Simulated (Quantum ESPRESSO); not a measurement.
# LiH (Fm-3m): functionals and potentials for phonons, part 2 of 2

Aim: how far do the phonons of LiH (Fm-3m) hang on the functional and the potentials?

Quantum ESPRESSO 7.5; DFT LDA, scalar-relativistic, plane waves, PseudoDojo norm-conserving pseudopotentials.

So far, mean static dielectric tensor (ions relaxed, fixed cell): step 6 (zone-centre analysis) 14.9; step 11 (PBE PseudoDojo norm-conserving, cell volume +7.7 %) 15.2.

The database entry behind the starting cell differs from later determinations by our own check (the deuteride, about 0.2 % short), so it need not match the best structure at ambient conditions.

### 15. Self-consistent run for the response, PBEsol, PseudoDojo NC

scf.in

```
&control
   calculation = 'scf'
   prefix = 'x'
   outdir = './tmp'
   pseudo_dir = './pseudo'
   tprnfor = .true.
   tstress = .true.
/
&system
   ibrav = 0
   nat = 2
   ntyp = 2
   ecutwfc = 74.0
   occupations = 'fixed'
   nbnd = 4
/
&electrons
   conv_thr = 1.0d-12
   mixing_beta = 0.7
   electron_maxstep = 100
/
ATOMIC_SPECIES
 Li      6.9400  Li.upf
 H       1.0080  H.upf
CELL_PARAMETERS angstrom
     0.000000000    1.990034575    1.990034575
     1.990034575    0.000000000    1.990034575
     1.990034575    1.990034575    0.000000000
ATOMIC_POSITIONS crystal
 Li     0.000000000   0.000000000   0.000000000
 H      0.500000000   0.500000000   0.500000000
K_POINTS automatic
 8 8 8 0 0 0
```

Command:

```sh
$ OMP_NUM_THREADS=1 mpirun -n 4 pw.x -nk 4 -in scf.in > scf.out
```

Elapsed: 2.4 s, on 4 MPI ranks of Intel Xeon at 2.70GHz, shared host.

Numbers from this step:

* pressure: -0.04400 GPa

### 16. Zone-centre response, PBEsol, PseudoDojo NC

It starts from a fresh copy of the ground state of step 15.

ph.in

```
phonons
&inputph
   prefix = 'x'
   outdir = './tmp'
   fildyn = 'g.dyn'
   tr2_ph = 1.0d-18
   epsil = .true.
/
0.000000000000 0.000000000000 0.000000000000
```

Command:

```sh
$ OMP_NUM_THREADS=1 mpirun -n 4 ph.x -nk 4 -in ph.in > ph.out
```

Run time: 11 s. Hardware: 4 MPI ranks.

This step gave:

| Item | Value |
| --- | --- |
| miss of the charge sum rule | 0.006440 e |
| largest acoustic frequency at the zone centre before the sum rule | -48.46 cm⁻¹ |
| highest optical zone-centre mode (no LO-TO term) | 619.5 cm⁻¹ |
| lowest optical zone-centre mode | 619.5 cm⁻¹ |
| mean high-frequency dielectric constant | 4.821 |
| largest Born charge in size (third of the trace) | 1.030 e |

Born charge (rows field, columns displacement), before the sum rule (e), principal values of the symmetric part by kind of site:

| atom | atoms with these values | low | middle | high | mean |
| --- | --- | --- | --- | --- | --- |
| Li1 | 1 | 1.02 | 1.02 | 1.02 | 1.02 |
| H2 | 1 | -1.03 | -1.03 | -1.03 | -1.03 |

In full for Li1:

```
1.02 0.00 0.00
0.00 1.02 0.00
0.00 0.00 1.02
```

The acoustic modes at Γ come out as far as 48.5 cm⁻¹ from zero, where they should vanish, a sizeable error of basis and grid or of the response kernel of this functional; the Born charges miss their sum rule by 0.0064 e, which is good.

### 17. Modes with the sum rule, PBEsol, PseudoDojo NC

dynmat.in

```
&input
   fildyn = 'g.dyn'
   asr = 'simple'
   fileig = 'dynmat.eig'
   lperm = .true.
/
```

Command:

```sh
$ dynmat.x -in dynmat.in > dynmat.out
```

Wall time 0.71 s (1 thread).

Numbers from this step:

* highest optical zone-centre mode (no LO-TO term): 620.6 cm⁻¹
* lowest optical zone-centre mode: 620.6 cm⁻¹
* mean static dielectric constant: 14.53

Unit eigenvectors of the mass-weighted matrix after the sum rule; no LO-TO term. The modes at Γ (shares of kinetic energy by element, %):

| mode | frequency (cm⁻¹) | symmetry | Li % | H % |
| --- | --- | --- | --- | --- |
| 1 | 0.0 | acoustic | 87 | 13 |
| 2 | 0.0 | acoustic | 87 | 13 |
| 3 | 0.0 | acoustic | 87 | 13 |
| 4 | 620.6 | T1u | 13 | 87 |
| 5 | 620.6 | T1u | 13 | 87 |
| 6 | 620.6 | T1u | 13 | 87 |

With PBEsol and PseudoDojo NC the highest optical mode lies at 621 cm⁻¹, -3.9 % from the first level, in a cell 5.5 % larger.

### 18. Check by a frozen phonon, PBEsol, PseudoDojo NC

frozen.in

```
&control
   calculation = 'scf'
   prefix = 'x'
   outdir = './tmp'
   pseudo_dir = './pseudo'
   tprnfor = .true.
/
&system
   ibrav = 0
   nat = 2
   ntyp = 2
   ecutwfc = 74.0
   occupations = 'fixed'
   nbnd = 4
/
&electrons
   conv_thr = 1.0d-11
   mixing_beta = 0.7
   electron_maxstep = 100
/
ATOMIC_SPECIES
 Li      6.9400  Li.upf
 H       1.0080  H.upf
CELL_PARAMETERS angstrom
     0.000000000    1.990034575    1.990034575
     1.990034575    0.000000000    1.990034575
     1.990034575    1.990034575    0.000000000
ATOMIC_POSITIONS crystal
 Li    -0.000547382  -0.000547382   0.000547382
 H      0.503768779   0.503768779   0.496231221
K_POINTS automatic
 8 8 8 0 0 0
```

Command:

```sh
$ OMP_NUM_THREADS=1 mpirun -n 4 pw.x -nk 4 -in frozen.in > frozen.out
```

Run time: 2.8 s. Hardware: 4 MPI ranks.

Numbers from this step:

* frequency from the forces: 621.3 cm⁻¹
* frequency from linear response: 620.6 cm⁻¹

The forces give 621.3 cm⁻¹ against 620.6 cm⁻¹ from linear response after the sum rule and 619.5 cm⁻¹ before it.

### 19. The LO-TO splitting (0 0 1)

dynmat.in

```
&input
   fildyn = 'g.dyn'
   asr = 'simple'
   fileig = 'dynmat.eig'
   q(1) = 0.0
   q(2) = 0.0
   q(3) = 1.0
/
```

Command:

```sh
$ dynmat.x -in dynmat.in > dynmat.out
```

Wall time 0.72 s (1 thread).

Read from the output:

```yaml
highest_mode_moved_by_the_lo_to_term: 1077 cm⁻¹
```

Zone-centre frequencies as printed; negative means imaginary. Modes:

| mode | frequency (cm⁻¹) |
| --- | --- |
| 1 | 0 |
| 2 | 0 |
| 3 | 0 |
| 4 | 620.6 |
| 5 | 620.6 |
| 6 | 1077 |

The field moves one mode, from 621 to 1077 cm⁻¹; the others stay.

### 20. The ladder

Simple sum rule. Levels:

| functional | potentials | ecutwfc (Ry) | k mesh | volume (Å³/atom) | pressure (GPa) | gap (eV) | optical mode 1 (cm⁻¹) | optical mode 2 (cm⁻¹) | optical mode 3 (cm⁻¹) | mean ε∞ | CPU time (s) |
| --- | --- | --- | --- | --- | --- | --- | --- | --- | --- | --- | --- |
| LDA | PseudoDojo norm-conserving | 74 | 8x8x8 | 7.47 | -0.04 | 2.544 | 646 | 646 | 646 | 5.196 | 52.1 |
| PBE | PseudoDojo norm-conserving | 74 | 8x8x8 | 8.042 | -0.03 | 2.988 | 584.2 | 584.2 | 584.2 | 4.453 | 57.5 |
| PBEsol | PseudoDojo norm-conserving | 74 | 8x8x8 | 7.881 | -0.04 | 2.735 | 620.6 | 620.6 | 620.6 | 4.821 | 52.6 |

### 21. Results

```yaml
space_group_after_relaxation: Fm-3m
volume_per_atom: 7.47 Å³
gap_on_the_k_mesh: 2.54 eV
highest_optical_zone_centre_mode_no_lo_to_term: 646.0 cm⁻¹
highest_mode_moved_by_the_lo_to_term: 1094 cm⁻¹
mean_high_frequency_dielectric_constant: 5.20
largest_born_charge_in_size_third_of_the_trace: 1.05 e
mean_static_dielectric_constant: 14.9
imaginary_optical_modes_at_the_zone_centre_first_level_no_q_mesh_in_this_session: none
highest_listed_optical_mode_lda_with_pseudodojo_nc: 646.0 cm⁻¹
highest_listed_optical_mode_pbe_with_pseudodojo_nc: 584.2 cm⁻¹
highest_listed_optical_mode_pbesol_with_pseudodojo_nc: 620.6 cm⁻¹
```

What this shows: Counted from their means, the levels span 7.3 % in volume and 10.0 % in the highest listed mode. Levels with a larger cell give a softer mode. ε∞ runs from 4.453 to 5.196 over the levels. At the LDA level the optical modes of LiH (Fm-3m) at the zone centre (no LO-TO term) lie at 646 cm⁻¹. Along the directions run, the highest mode that the macroscopic field moves lies at 1094 cm⁻¹. Lattice motion raises the mean dielectric constant from 5.196 to 14.90. The Lyddane-Sachs-Teller relation holds: (ωLO/ωTO)² is 2.87 and ε₀/ε∞ is 2.87. These are harmonic frequencies at zero temperature: anharmonic shifts and linewidths and thermal expansion are left out.

[Host names and launcher messages were left out of these logs when they were recorded.]

[Logs are printed without paths, hosts, clocks, repeated set-up lines and the standing remarks that a program may print on its own settings, such as how far it seeks lower states.]

[Hosts, paths, dates, database ids (printed as entryN), source tags and the programs' standing remarks are cut or masked in the printed files.]
